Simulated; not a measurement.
**Debugging a many-body input for SrZrS3 (Pnma)**

Aim: the G0W0 gap of SrZrS3 (Pnma). The first input has a fault.

Method: G0W0 on LDA, plane waves, PAW.

## 1. Starting point

The structure is orthorhombic, space group Pnma (No. 62). Conventional cell: a = 8.504 Å, b = 3.820 Å, c = 13.917 Å, α = 90.00°, β = 90.00°, γ = 90.00°. Nearest to Sr lie 9 S at 3.03 to 3.75 Å. Nearest to Zr lie 6 S at 2.45 to 2.62 Å. Nearest to S lie 2 Zr at 2.56 Å and 3 Sr at 3.11 to 3.35 Å. Nearest to S lie 1 Zr at 2.45 Å and 4 Sr at 3.03 to 3.08 Å. Nearest to S lie 3 Zr at 2.58 to 2.62 Å and 2 Sr at 3.05 to 3.75 Å. Farther neighbours and most contacts between anions are not listed.

Geometry: measured lattice cell, ions relaxed with LDA; the structure entry is the Materials Project's. The runs that relaxed it are not among those shown. The default PAW set here is soft_2. Its files were made with PBE.

## 2. First try

input.yaml reads:

```yaml
crystal:
  lattice:
    - [8.504, 0.0, 0.0]
    - [0.0, 3.82, 0.0]
    - [0.0, 0.0, 13.917]
  atoms:
    - { symbol: Sr, position: [0.0639569214, 0.25, 0.1809669381] }
    - { symbol: Sr, position: [0.9360430786, 0.75, 0.8190330619] }
    - { symbol: Sr, position: [0.5639569214, 0.25, 0.3190330619] }
    - { symbol: Sr, position: [0.4360430786, 0.75, 0.6809669381] }
    - { symbol: Zr, position: [0.6733195084, 0.75, 0.0554089722] }
    - { symbol: Zr, position: [0.1733195084, 0.75, 0.4445910278] }
    - { symbol: Zr, position: [0.8266804916, 0.25, 0.5554089722] }
    - { symbol: Zr, position: [0.3266804916, 0.25, 0.9445910278] }
    - { symbol: S, position: [0.6626735706, 0.75, 0.4842720894] }
    - { symbol: S, position: [0.2073511067, 0.25, 0.7845789573] }
    - { symbol: S, position: [0.4866046343, 0.25, 0.1053468156] }
    - { symbol: S, position: [0.9866046343, 0.25, 0.3946531844] }
    - { symbol: S, position: [0.3373264294, 0.25, 0.5157279106] }
    - { symbol: S, position: [0.0133953657, 0.75, 0.6053468156] }
    - { symbol: S, position: [0.1626735706, 0.75, 0.0157279106] }
    - { symbol: S, position: [0.7073511067, 0.25, 0.7154210427] }
    - { symbol: S, position: [0.2926488933, 0.75, 0.2845789573] }
    - { symbol: S, position: [0.7926488933, 0.75, 0.2154210427] }
    - { symbol: S, position: [0.8373264294, 0.25, 0.9842720894] }
    - { symbol: S, position: [0.5133953657, 0.75, 0.8946531844] }
kpoints:
  mp_grid: { grid: [1, 1, 1] }
hamiltonian:
  xc: lda
scf:
  occupations: { method: fixed }
gw:
  n_empty_bands: 734
  ecut_chi: 80
  qp_bands: [v4, c4]
  qp_kpoints: band_edges
  screening: { model: contour_deformation }
```

Run with:

```sh
> dft run input.yaml --threads 3 --pin off --max-ram 92160MiB --backend cuda --events-out ev --progress --plain --runs-dir out --devices 1 --max-vram 13GiB
```

Numbers of over 12 decimals in the logs are rounded to 6 here.

Log:

```text
GPUs: using 1 of 1 available (devices: 1).
Engine: dft, x86_64-unknown-linux-gnu
Pseudopotentials: kind: paw
Pseudopotential: Sr, paw, valence charge 10, recommended cutoff 420 eV (normal), Sr.paw
Pseudopotential: Zr, paw, valence charge 12, recommended cutoff 420 eV (normal), Zr.paw
Pseudopotential: S, paw, valence charge 6, recommended cutoff 420 eV (normal), S.paw
Functional definition: SPW92
  exchange = slater_x
  correlation = pw_c
device memory: the entry about to start is reckoned to put 2.1 GiB on a device that reports 31.8 GiB free (of which the cap on the GPU budget leaves the run 13.0 GiB)
GPU FFT provider: cuFFT
GPU libraries: cuBLAS 13.8.2, cuFFT 12.4.0, cuSOLVER 12.3.4
Crystal: 20 atoms, lattice volume = 452.098 Å³
Basis set: ecut = 420 eV, 8843 PW (Γ)
Bands: 100, of which v1, the nominal top of the filled ones, is band 80 counted from 1 (79 counted from 0)
Symmetry: 8 space group operations
Space group: Pnma (ITA 62), of the structure as read, at distance tolerance 7.7e-5 Å
k-points: 1
Non-local potential: Sr, projectors of the file, l = 0: 3, l = 1: 2, l = 2: 2
Non-local potential: Zr, projectors of the file, l = 0: 3, l = 1: 2, l = 2: 2, l = 3: 2
Non-local potential: S, projectors of the file, l = 0: 2, l = 1: 2, l = 2: 2
PAW form: soft (Blöchl's): semilocal exchange-correlation on the pseudo side does not see the compensation charge
PAW frozen core: Sr, regenerated for the run's functional, and the local potential with it (the file was generated under x = pbe(κ = 0.804, μ = 0.219515), c = pbe(β = 0.066725))
PAW frozen core: Zr, regenerated for the run's functional, and the local potential with it (the file was generated under x = pbe(κ = 0.804, μ = 0.219515), c = pbe(β = 0.066725))
PAW frozen core: S, regenerated for the run's functional, and the local potential with it (the file was generated under x = pbe(κ = 0.804, μ = 0.219515), c = pbe(β = 0.066725))
PAW one-centre angular grid: Sr, 110 points (default); XC on 64 Gauss nodes
PAW one-centre angular grid: Zr, 590 points (default); XC on 64 Gauss nodes
PAW one-centre angular grid: S, 110 points (default); XC on 64 Gauss nodes
Initial density: superposition of atomic densities (neutral atoms: chi_scale 0, normalization atom), corrected by the library's trained network
Initial wavefunctions: pseudopotential atomic-orbital guess
GPU buffer pool allocated for 155520 grid points (all kernels)
GPU transforms: local potential and band sums: pruned to the plane-wave sphere, on 60×25×96
Functional: x = slater, c = lda
SCF iter   1: F=—  HF=-40546.021800 eV  |F-HF|=—  |Δ(HF+E_count)|=         —  Δρ=1.66e-2  dr2=1.99e0  ethr=1.77e-3  ⟨swp⟩=5.0  Hψ=380  notcnv=0  defer=18
preconditioner: auto → Resta (q_TF=auto, 2.295 Å⁻¹)  ε∞=4.9  [insulator: Δε(μ)=0.291 eV  Ē_g=9.655 eV  n_scr=102 (ndim 8)  ℏωp=19.1 eV  f_vac=0.000  ε∞_Penn≈4.9]
SCF iter   2: F=—  HF=-40545.623290 eV  |F-HF|=—  |Δ(HF+E_count)|=   3.99e-1  Δρ=9.17e-3  dr2=4.93e-1  ethr=1.24e-3  ⟨swp⟩=2.0  Hψ=132  notcnv=0  defer=18
SCF iter   3: F=—  HF=-40545.544732 eV  |F-HF|=—  |Δ(HF+E_count)|=   7.86e-2  Δρ=4.33e-3  dr2=2.16e-1  ethr=3.08e-4  ⟨swp⟩=3.0  Hψ=131  notcnv=0  defer=18
SCF iter   4: F=—  HF=-40545.525938 eV  |F-HF|=—  |Δ(HF+E_count)|=   1.88e-2  Δρ=1.86e-3  dr2=3.86e-2  ethr=1.35e-4  ⟨swp⟩=3.0  Hψ=122  notcnv=0  defer=18
SCF iter   5: F=—  HF=-40545.523176 eV  |F-HF|=—  |Δ(HF+E_count)|=   2.76e-3  Δρ=5.51e-4  dr2=3.15e-3  ethr=2.41e-5  ⟨swp⟩=2.0  Hψ=114  notcnv=0  defer=18
SCF iter   6: F=—  HF=-40545.522997 eV  |F-HF|=—  |Δ(HF+E_count)|=   1.78e-4  Δρ=1.93e-4  dr2=1.65e-4  ethr=1.97e-6  ⟨swp⟩=2.0  Hψ=122  notcnv=0  defer=18
SCF iter   7: F=—  HF=-40545.523017 eV  |F-HF|=—  |Δ(HF+E_count)|=   2.02e-5  Δρ=4.01e-5  dr2=7.89e-6  ethr=1.03e-7  ⟨swp⟩=2.0  Hψ=136  notcnv=0  defer=16
SCF iter   8: F=—  HF=-40545.523020 eV  |F-HF|=—  |Δ(HF+E_count)|=   2.23e-6  Δρ=9.34e-6  dr2=5.49e-7  ethr=4.93e-9  ⟨swp⟩=2.0  Hψ=160  notcnv=0  defer=16
SCF iter   9: F=-40545.523020 eV  HF=-40545.523020 eV  |F-HF|=2.46e-8  |Δ(HF+E_count)|=   5.71e-8  Δρ=2.80e-6  dr2=4.92e-8  ethr=6.25e-11  ⟨swp⟩=16.0  Hψ=634  notcnv=0
SCF 1 converged in 9 iterations: F = -40545.523020 eV  dr2 = 4.92e-8
[...]
device memory: the entry about to start is reckoned to put 2.4 GiB on a device that reports 33.4 GiB free (of which the cap on the GPU budget leaves the run 13.0 GiB)
NSCF: frozen V_eff on 1 k-points
[...]
device memory: the entry about to start is reckoned to put 2.8 GiB on a device that reports 33.4 GiB free (of which the cap on the GPU budget leaves the run 13.0 GiB)
NSCF: frozen V_eff on 1 k-points
G₀W₀ screening: q 1/1
G₀W₀ self-energy: k 1/1
device memory: the entry about to start is reckoned to put 1.5 GiB on a device that reports 31.5 GiB free (of which the cap on the GPU budget leaves the run 13.0 GiB)
NSCF: frozen V_eff on 1 k-points
device memory: the entry about to start is reckoned to put 1.5 GiB on a device that reports 31.5 GiB free (of which the cap on the GPU budget leaves the run 13.0 GiB)
NSCF: frozen V_eff on 1 k-points
device memory: the entry about to start is reckoned to put 1.5 GiB on a device that reports 31.5 GiB free (of which the cap on the GPU budget leaves the run 13.0 GiB)
NSCF: frozen V_eff on 1 k-points
device memory: the entry about to start is reckoned to put 1.5 GiB on a device that reports 31.5 GiB free (of which the cap on the GPU budget leaves the run 13.0 GiB)
NSCF: frozen V_eff on 1 k-points
device memory: the entry about to start is reckoned to put 1.5 GiB on a device that reports 31.5 GiB free (of which the cap on the GPU budget leaves the run 13.0 GiB)
NSCF: frozen V_eff on 1 k-points
device memory: the entry about to start is reckoned to put 1.5 GiB on a device that reports 31.5 GiB free (of which the cap on the GPU budget leaves the run 13.0 GiB)
NSCF: frozen V_eff on 1 k-points
device memory: the entry about to start is reckoned to put 1.5 GiB on a device that reports 31.5 GiB free (of which the cap on the GPU budget leaves the run 13.0 GiB)
NSCF: frozen V_eff on 1 k-points
SCF converged after 9 iterations
Free energy (F): -40545.523020 eV
Harris-Foulkes:  -40545.523020 eV  (|F-HF|=2.46e-8)
Internal energy: -40545.523020 eV  (E = F + TS)
E sigma→0 (E₀):  -40545.523020 eV
Fermi energy:    8.176533 eV
--- Per-component energies (eV) ---
  E_band       = -872.604460
  E_kinetic    = 3641.532616
  E_local      = -7376.668957  (includes V_loc(G=0)·N_el)
  E_nonlocal   = 1504.069047
  E_hartree    = 2205.515466
  E_xc         = -2498.926826
  E_vxc        = -2482.544641  (∫ρ·V_xc dr)
  E_paw        = -28608.740434  (= ΣΔE_a)
  E_vpaw       = -570.026187  (= ΣTr[D̂ρ^β])
  E_aug_tail   = 0.000103  (compensation charges beyond the density's cutoff)
  E_ewald      = -9416.800550
  E_core_change = 4.496516  (= ΣΔE_core)
  E_smearing   = -0.000000  (= −TS)
  E_closure    = 0.000000  (closes the sum)
  Σ components = -40545.523020   (vs F -40545.523020, Δ=0.00e0)
--- Band table (eV) ---
  k-point 0: bands = [... 76 lower, 7.6629, 7.6663, 7.9461, 8.1765, 8.3602, 8.7009, 9.3333, 9.3821, ... 16 higher]
--- G₀W₀: contour deformation, 8 samples at zero and on the imaginary axis and 1 off it, 1 q-point, 734 empty bands' worth ---
  eigenvalues of the whole cell's RPA ε∞ on this k-mesh (on a slab, of 1 + 4πα/V) = 8.6297, 11.3961, 25.1311; static W/v taken at q = 0 is -0.077049
  gw.qp_kpoints: band_edges: 1 of 1 stored k-point solved, in 1 pass; an edge of the gap read off the rows below is read off those points alone
  `?` marks the rows in doubt; gw_qp.tsv's column doubts and the gw_qp event give each row's grounds
    ik  band        ε_KS         Σx   Σc(E_QP)       V_xc       Z   E_QP_lin       E_QP  E_QP is
     0    77      7.6629   -17.3683     1.6542   -15.7847  0.7525     7.7335     7.7335  root
     0    78      7.6663   -18.6132     2.5851   -15.9093  0.7214     7.5469     7.5476  root
     0    79      7.9461   -17.9345     2.3195   -15.6263  0.6009     7.9571     7.9574  root
     0    80      8.1765   -18.1678     2.1537   -16.0120  0.7011     8.1744     8.1744  root
     0    81      8.3602    -7.9562    -4.7719   -13.2843  0.7164     8.9376     8.9163  root
     0    82      8.7009    -8.8417    -4.7826   -14.3515  0.5665     9.1386     9.4280  root ?
     0    83      9.3333    -8.8716    -5.5014   -15.2507  0.6424     9.9504    10.2110  root ?
     0    84      9.3821    -9.0230    -5.5648   -15.4680  0.6236     9.9850    10.2622  root ?
```

The job ended after 9.2 s (1 × NVIDIA H100 80GB HBM3 (shared by 6 runs) with 3 threads of AMD EPYC 7R13 (Zen 3), shared host; peak memory 1.5 GiB).

In the SCF lines HF is the Harris–Foulkes energy and dr2 the Hartree energy of the density residual, in eV; the loop may stop once dr2 is under the threshold and the program's other checks hold. Hψ counts applications of the Hamiltonian.

**Diagnosis.**

The run ended normally, though the input holds a fault or crude settings.

The fault: G0W0 on a mesh far too coarse. So few points can't sample the density or the screening, and the band edges may lie elsewhere in the zone.

It printed a gap of 0.74 eV, which is an artefact of the settings.

## 3. A better input

G0W0 replaces the xc potential by the self-energy, built once from these orbitals. Only a window of levels is corrected, while the sums run over the empty bands that the input names.

input.yaml, as its differences from that of step 2:

```diff
@@ -27,3 +27,3 @@
 kpoints:
-  mp_grid: { grid: [1, 1, 1] }
+  mp_grid: { grid: [2, 4, 2] }
 hamiltonian:
@@ -33,4 +33,4 @@
 gw:
-  n_empty_bands: 734
-  ecut_chi: 80
+  n_empty_bands: 627
+  ecut_chi: 72
   qp_bands: [v4, c4]
```

Log:

```text
GPUs: using 1 of 1 available (devices: 1).
[...]
GPU FFT provider: cuFFT
GPU libraries: cuBLAS 13.8.2, cuFFT 12.4.0, cuSOLVER 12.3.4
Crystal: 20 atoms, lattice volume = 452.098 Å³
Basis set: ecut = 420 eV, 8843 PW (Γ)
Bands: 100, of which v1, the nominal top of the filled ones, is band 80 counted from 1 (79 counted from 0)
Symmetry: 8 space group operations
[...]
k-points: 12 of 16
[...]
GPU buffer pool allocated for 155520 grid points (all kernels)
[...]
SCF iter   1: F=—  HF=-40559.130774 eV  |F-HF|=—  |Δ(HF+E_count)|=         —  Δρ=6.08e-3  dr2=1.85e-1  ethr=1.77e-3  ⟨swp⟩=5.1  Hψ=4646  notcnv=0  defer=206
[...]
SCF iter   8: F=-40559.086028 eV  HF=-40559.086028 eV  |F-HF|=4.31e-9  |Δ(HF+E_count)|=   1.31e-8  Δρ=1.33e-6  dr2=1.01e-8  ethr=6.25e-11  ⟨swp⟩=14.8  Hψ=6383  notcnv=0
SCF 1 converged in 8 iterations: F = -40559.086028 eV  dr2 = 1.01e-8
[...]
0    77      7.4701   -18.1183     2.0627   -15.9080  0.7450     7.3222     7.3226  root
     0    78      7.4813   -17.8994     1.9090   -15.8857  0.7490     7.3765     7.3767  root
     0    79      7.7069   -17.7112     1.9870   -15.6203  0.7398     7.6028     7.6030  root
     0    80      7.9304   -18.0322     1.9235   -16.0246  0.7440     7.8462     7.8464  root
     0    81      8.3034    -8.6500    -4.0859   -13.5006  0.7640     9.0803     9.0680  root
     0    82      8.6335    -9.6807    -4.1172   -14.5686  0.7524     9.4172     9.4042  root
     0    83      9.2471    -9.7541    -4.8327   -15.4878  0.7402    10.1695    10.1480  root
     0    84      9.3003    -9.9626    -4.8359   -15.7064  0.7379    10.2281    10.2082  root
[...]
11    81      9.4588   -10.0044    -4.4507   -15.3110  0.7479    10.3348    10.3146  root
    11    82      9.4588   -10.0044    -4.4507   -15.3110  0.7479    10.3348    10.3146  root
    11    83      9.4588   -10.0044    -4.4507   -15.3110  0.7479    10.3348    10.3146  root
    11    84      9.4588   -10.0044    -4.4507   -15.3110  0.7479    10.3348    10.3146  root
[key lines of the parts left out:]
SCF converged after 8 iterations
Free energy (F): -40559.086028 eV
Fermi energy:    7.930450 eV
```

Wall time 94 s (1 × NVIDIA H100 80GB HBM3 (shared by 6 runs) with 3 threads); peak memory 3.5 GiB.

Numbers from this step:

- bands summed: 707
- RPA ε∞ on this mesh (eigenvalues): 7.171, 7.464, 10.57
- plane waves in the screening matrix: 641
- q-points in the mesh: 16
- G0W0 gap on the mesh: 1.222 eV
- k of the valence top: 0, 0, 0
- k of the conduction bottom: 0, 0, 0
- starting gap on the mesh: 0.3730 eV
- Z at the valence top: 0.7440
- Z at the conduction bottom: 0.7640
- least direct G0W0 gap on the computed points: 1.222 eV

The gap on the mesh goes from 0.37 eV to 1.22 eV, a correction of +0.85 eV. Between the two edge states, bare exchange in place of the xc potential would open the gap by 6.86 eV, and correlation takes back 6.01 eV.

## 4. What came out

```yaml
first_try: converged after 9.2 s
better_run: G0W0 gap on the mesh 1.22 eV (2×4×2 mesh, 627 empty bands, screening to 72 eV)
```

What this shows: The second run differs in: mesh, empty bands and screening cutoff (eV). Bands and cutoff are finite, so the gap is not at the basis limit. The miss can reach some tenths of an eV and take either sign; the mesh is an error of its own. The 2×4×2 mesh is coarse for this cell (its supercell is 15 Å along the shortest edge). The RPA ε∞ on it, from the LDA start, is 7.17, 7.46 and 10.57; such meshes misread the long-range screening, most where the gap is narrow. The many-body steps are scalar-relativistic: spin-orbit coupling is not in them.

[Paths, hosts, dates, memory and timing lines, banners, echoed tables and standing remarks are left out of the program output.]

[Logs are printed without paths, hosts, clocks, repeated set-up lines and the standing remarks that a program may print on its own settings, such as how far it seeks lower states.]

[Runs of the session that timed out or met a known fault of the program may be left out.]

[Cells called generated may have been cut or substituted from an entry of the Crystallography Open Database or the Materials Project.]

[Hosts, paths, dates, database ids (printed as entryN), source tags and the programs' standing remarks are cut or masked in the printed files.]
